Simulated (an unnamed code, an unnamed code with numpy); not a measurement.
# SnO2: deformation potentials from strained cells, part 2 of 2

What does a small strain do to the gap and valleys of SnO2? The cell was relaxed beforehand at this level; its volume lies 3.6 % under that of the starting entry.

unnamed code; DFT PBEsol, scalar-relativistic, plane waves, PAW; PAW set soft_1.

So far. Step 5 (Strained cell: uniform, -0.5 %): The pressure is 3.03 GPa.

**9. Strained cell: along y, -0.5 %**

The same strain reversed: the difference of the two runs gives the linear term.

The cell differs from the one that the last finished run ended in (a 5.759 → 5.739 Å, b 5.759 → 5.739 Å, c 5.759 → 5.739 Å, α 112.2 → 112.0°, β 107.9 → 108.5°, γ 108.3 → 108.0°).

Input file input.yaml:

```yaml
crystal:
  lattice:
    - [-3.2113611903, 3.3550817222, 3.371943563]
    - [3.2113611903, -3.3550817222, 3.371943563]
    - [3.2113611903, 3.3550817222, -3.371943563]
  atoms:
    - { symbol: Sn, position: [0.9999573648, 0.2499573648, 0.75] }
    - { symbol: Sn, position: [4.26352e-05, 0.7500426352, 0.25] }
    - { symbol: Sn, position: [0.5, 0.5, 0.5] }
    - { symbol: Sn, position: [0.5, 0.0, 0.0] }
    - { symbol: O, position: [0.1936991247, 0.1937310176, 0.5000318929] }
    - { symbol: O, position: [0.6937453364, 0.7500460212, 0.9436993152] }
    - { symbol: O, position: [0.1936991247, 0.6936672318, 0.9999681071] }
    - { symbol: O, position: [0.3063467059, 0.7500460212, 0.5563006848] }
    - { symbol: O, position: [0.6936532941, 0.2499539788, 0.4436993152] }
    - { symbol: O, position: [0.3062546636, 0.2499539788, 0.0563006848] }
    - { symbol: O, position: [0.8063008753, 0.3063327682, 3.18929e-05] }
    - { symbol: O, position: [0.8063008753, 0.8062689824, 0.4999681071] }
kpoints:
  mp_grid: { grid: [4, 4, 4] }
hamiltonian:
  xc: pbesol
  pseudopotentials: { kind: paw, paw: { folder: soft_1 }, xc_functional: pbe }
scf:
  occupations: { method: gaussian, width: 0.01 }
  n_extra_bands: 11
output:
  forces: true
  stress: true
  eigenvalues: true
  eigenstates: { kpoints: [[0.0, 0.0, 0.0], [0.0, 0.0, 0.0]] }
  write_potential: true
  volumetric_format: npy
basis:
  ecutwfc: 600.0
relax:
  adjacent_minimum: "off"
  f_tol: 0.002
  max_steps: 30
```

Command:

```
dft run input.yaml --threads 4 --pin off --max-ram 16384MiB --backend cpu --events-out ev --progress --plain --runs-dir out
```

Numbers of over 12 decimals in the logs are rounded to 6 here.

Output:

```text
[...]
Crystal: 12 atoms, lattice volume = 145.322 Å³
Basis set: ecut = 600 eV, 4877 PW (Γ), exchange–correlation on 96×96×96 points (8 copies of the dense FFT grid, shifted against one another)
Bands: 63, of which v1, the nominal top of the filled ones, is band 52 counted from 1 (51 counted from 0)
Symmetry: 8 space group operations
[...]
- { symbol: O, position: [0.193827, 0.193840, 0.500013] }
    - { symbol: O, position: [0.693700, 0.750018, 0.943682] }
    - { symbol: O, position: [0.193827, 0.693815, 0.999987] }
    - { symbol: O, position: [0.306337, 0.750018, 0.556318] }
    - { symbol: O, position: [0.693663, 0.249982, 0.443682] }
    - { symbol: O, position: [0.306300, 0.249982, 0.056318] }
    - { symbol: O, position: [0.806173, 0.306185, 1.2733413236237778e-5] }
    - { symbol: O, position: [0.806173, 0.806160, 0.499987] }
[key lines of the parts left out:]
SCF converged after 4 iterations
Free energy (F): -28286.498386 eV
Fermi energy:    9.688892 eV
P = ⅓ Tr σ = 0.8919 GPa (8.919 kbar)
```

It took 11 s on 4 threads of Arm Neoverse V2, shared host; peak memory 0.76 GiB.

From the run's Fermi level; bands 1 to 52 are filled. Levels at the listed points:

| k1 | k2 | k3 | band 50 (eV) | band 51 (eV) | band 52 (eV) | band 53 (eV) | band 54 (eV) | band 55 (eV) |
| --- | --- | --- | --- | --- | --- | --- | --- | --- |
| 0 | 0 | 0 | -1.272 | -1.243 | -0.4856 | 0.4856 | 4.118 | 4.142 |
| 0 | 0 | 0 | -1.272 | -1.243 | -0.4856 | 0.4856 | 4.118 | 4.142 |

**10. Strained cell: along z, +0.5 %**

A stretch along z gives the potentials and stresses for that axis.

The cell differs from the one that the last finished run ended in (a 5.739 → 5.759 Å, b 5.739 → 5.759 Å, c 5.739 → 5.759 Å, α 112.0 → 112.2°).

input.yaml: that of step 9 with these lines changed.

```diff
@@ -2,5 +2,5 @@
   lattice:
-    - [-3.2113611903, 3.3550817222, 3.371943563]
-    - [3.2113611903, -3.3550817222, 3.371943563]
-    - [3.2113611903, 3.3550817222, -3.371943563]
+    - [-3.2113611903, 3.3719414294, 3.3888032808]
+    - [3.2113611903, -3.3719414294, 3.3888032808]
+    - [3.2113611903, 3.3719414294, -3.3888032808]
   atoms:
```

Output:

```text
[...]
Crystal: 12 atoms, lattice volume = 146.783 Å³
Basis set: ecut = 600 eV, 4937 PW (Γ), exchange–correlation on 96×96×96 points (8 copies of the dense FFT grid, shifted against one another)
Bands: 63, of which v1, the nominal top of the filled ones, is band 52 counted from 1 (51 counted from 0)
Symmetry: 8 space group operations
[...]
- { symbol: O, position: [0.193686, 0.193697, 0.500011] }
    - { symbol: O, position: [0.693577, 0.750016, 0.943562] }
    - { symbol: O, position: [0.193686, 0.693675, 0.999989] }
    - { symbol: O, position: [0.306454, 0.750016, 0.556438] }
    - { symbol: O, position: [0.693546, 0.249984, 0.443562] }
    - { symbol: O, position: [0.306423, 0.249984, 0.056438] }
    - { symbol: O, position: [0.806314, 0.306325, 1.0965186383660175e-5] }
    - { symbol: O, position: [0.806314, 0.806303, 0.499989] }
[key lines of the parts left out:]
SCF converged after 4 iterations
Free energy (F): -28286.498408 eV
Fermi energy:    9.492876 eV
P = ⅓ Tr σ = -0.8838 GPa (-8.838 kbar)
```

Elapsed: 11 s, on 4 threads; peak memory 0.76 GiB.

From the run's Fermi level; bands 1 to 52 are filled. Levels at the listed points:

| k1 | k2 | k3 | band 50 (eV) | band 51 (eV) | band 52 (eV) | band 53 (eV) | band 54 (eV) | band 55 (eV) |
| --- | --- | --- | --- | --- | --- | --- | --- | --- |
| 0 | 0 | 0 | -1.224 | -1.194 | -0.4394 | 0.4394 | 4.069 | 4.093 |
| 0 | 0 | 0 | -1.224 | -1.194 | -0.4394 | 0.4394 | 4.069 | 4.093 |

**11. Strained cell: along z, -0.5 %**

The opposite sign, so that central differences cancel the even orders.

The cell differs from the one that the last finished run ended in (a 5.759 → 5.739 Å, b 5.759 → 5.739 Å, c 5.759 → 5.739 Å, α 112.2 → 112.0°, β 108.3 → 108.0°, γ 107.9 → 108.5°).

input.yaml: that of step 10 with these lines changed.

```diff
@@ -2,5 +2,5 @@
   lattice:
-    - [-3.2113611903, 3.3719414294, 3.3888032808]
-    - [3.2113611903, -3.3719414294, 3.3888032808]
-    - [3.2113611903, 3.3719414294, -3.3888032808]
+    - [-3.2113611903, 3.3719414294, 3.3550838452]
+    - [3.2113611903, -3.3719414294, 3.3550838452]
+    - [3.2113611903, 3.3719414294, -3.3550838452]
   atoms:
```

Output:

```text
[...]
Crystal: 12 atoms, lattice volume = 145.322 Å³
Basis set: ecut = 600 eV, 4877 PW (Γ), exchange–correlation on 96×96×96 points (8 copies of the dense FFT grid, shifted against one another)
Bands: 63, of which v1, the nominal top of the filled ones, is band 52 counted from 1 (51 counted from 0)
Symmetry: 8 space group operations
[...]
- { symbol: O, position: [0.193682, 0.193695, 0.500013] }
    - { symbol: O, position: [0.693846, 0.750019, 0.943827] }
    - { symbol: O, position: [0.193682, 0.693668, 0.999987] }
    - { symbol: O, position: [0.306191, 0.750019, 0.556173] }
    - { symbol: O, position: [0.693809, 0.249981, 0.443827] }
    - { symbol: O, position: [0.306154, 0.249981, 0.056173] }
    - { symbol: O, position: [0.806318, 0.306332, 1.326434798543108e-5] }
    - { symbol: O, position: [0.806318, 0.806305, 0.499987] }
[key lines of the parts left out:]
SCF converged after 4 iterations
Free energy (F): -28286.498387 eV
Fermi energy:    9.688893 eV
P = ⅓ Tr σ = 0.8919 GPa (8.919 kbar)
```

Elapsed: 11 s, on 4 threads; peak memory 0.75 GiB.

From the run's Fermi level; bands 1 to 52 are filled. Levels at the listed points:

| k1 | k2 | k3 | band 50 (eV) | band 51 (eV) | band 52 (eV) | band 53 (eV) | band 54 (eV) | band 55 (eV) |
| --- | --- | --- | --- | --- | --- | --- | --- | --- |
| 0 | 0 | 0 | -1.272 | -1.243 | -0.4856 | 0.4856 | 4.118 | 4.142 |
| 0 | 0 | 0 | -1.272 | -1.243 | -0.4856 | 0.4856 | 4.118 | 4.142 |

**12. Deformation potentials**

Levels of different cells share no zero. Differences between bands need none; single edges are taken against the potential at the nuclei.

This step: DFT PBEsol, scalar-relativistic, plane waves, PAW; PAW set soft_1 (unnamed code with numpy post-processing).

Numbers from this step:

```yaml
modulus_for_uniform_scaling_voigt: 195.1 GPa
conduction_volume_potential: -8.875 eV, from the electrostatic potential at the nuclei
valence_volume_potential: 1.863 eV, from the electrostatic potential at the nuclei
longitudinal_constants: 403.9, 385.7, 385.7 GPa, along x, y and z of the run's Cartesian frame, ions relaxed
effective_acoustic_potentials: 9.18, 1.87 eV, electrons and holes, as the scattering model takes them: the volume part, with a shear part where a uniaxial potential or b and d were obtained; below cubic symmetry the r.m.s. over the strain directions that were run, each counted once
bulk_modulus: 186.2 GPa
volume_deformation_potential_of_the_gap: -10.74 eV, dE_gap/dlnV
pressure_coefficient_of_the_gap: 53.6 meV/GPa
```

Central differences at +-0.005; hydro per unit volume strain; mean over a degenerate set; potential at the nuclei: smooth potential under a Gaussian of 0.2 Å, mean over atoms; neither reference gives absolute potentials. Deformation, by row:

| strain | band | point | kx (Å⁻¹) | ky (Å⁻¹) | kz (Å⁻¹) | dE/d(strain), from the electrostatic potential at the nuclei (eV) | the same from the deepest semicore band (eV) | lowest branch less the mean (eV) | highest branch less the mean (eV) |
| --- | --- | --- | --- | --- | --- | --- | --- | --- | --- |
| hydro | conduction | Γ | 0 | 0 | 0 | -8.875 | - | - | - |
| hydro | valence | Γ | 0 | 0 | 0 | 1.863 | - | - | - |
| xx | conduction | Γ | 0 | 0 | 0 | -12.16 | - | - | - |
| xx | valence | Γ | 0 | 0 | 0 | 1.578 | - | - | - |
| yy | conduction | Γ | 0 | 0 | 0 | -7.243 | - | - | - |
| yy | valence | Γ | 0 | 0 | 0 | 2.003 | - | - | - |
| zz | conduction | Γ | 0 | 0 | 0 | -7.243 | - | - | - |
| zz | valence | Γ | 0 | 0 | 0 | 2.003 | - | - | - |

One per cent more volume, by uniform scaling, moves the gap of 0.92 eV by -107 meV.

**13. Results**

```
modulus for uniform scaling (Voigt)     : 195.1 GPa
conduction volume potential             : -8.875 eV, from the electrostatic potential at the nuclei
valence volume potential                : 1.863 eV, from the electrostatic potential at the nuclei
longitudinal constants                  : 403.9, 385.7, 385.7 GPa, along x, y and z of the run's Cartesian frame, ions relaxed
effective acoustic potentials           : 9.18, 1.87 eV, electrons and holes, as the scattering model takes them: the volume part, with a shear part where a uniaxial potential or b and d were obtained; below cubic symmetry the r.m.s. over the strain directions that were run, each counted once
bulk modulus                            : 186.2 GPa
volume deformation potential of the gap : -10.74 eV, dE_gap/dlnV
pressure coefficient of the gap         : 53.6 meV/GPa
```

What this shows: The gap changes by -10.74 eV per unit of uniform volume strain, and by 54 meV per GPa of hydrostatic pressure. Uniform shrinking of the cell opens the gap. Differences between bands need no reference. Shifts of a single edge depend on the reference, and the one used here is not absolute. Spin–orbit coupling is left out, which can shift and split bands of the heavier elements. The PAW files were made for PBE, whichever functional acts on the valence electrons. Below cubic symmetry pressure strains the axes unequally, so the pressure coefficient is built from the potentials along the axes and differs from −a/B. The relaxation ended in space group P4_2/mnm.

[Launcher and loader lines and one remark on files are left out of these logs.]

[Logs are printed without paths, hosts, clocks, repeated set-up lines and the standing remarks that a program may print on its own settings, such as how far it seeks lower states.]

[Hosts, paths, dates, database ids (printed as entryN), source tags and the programs' standing remarks are cut or masked in the printed files.]
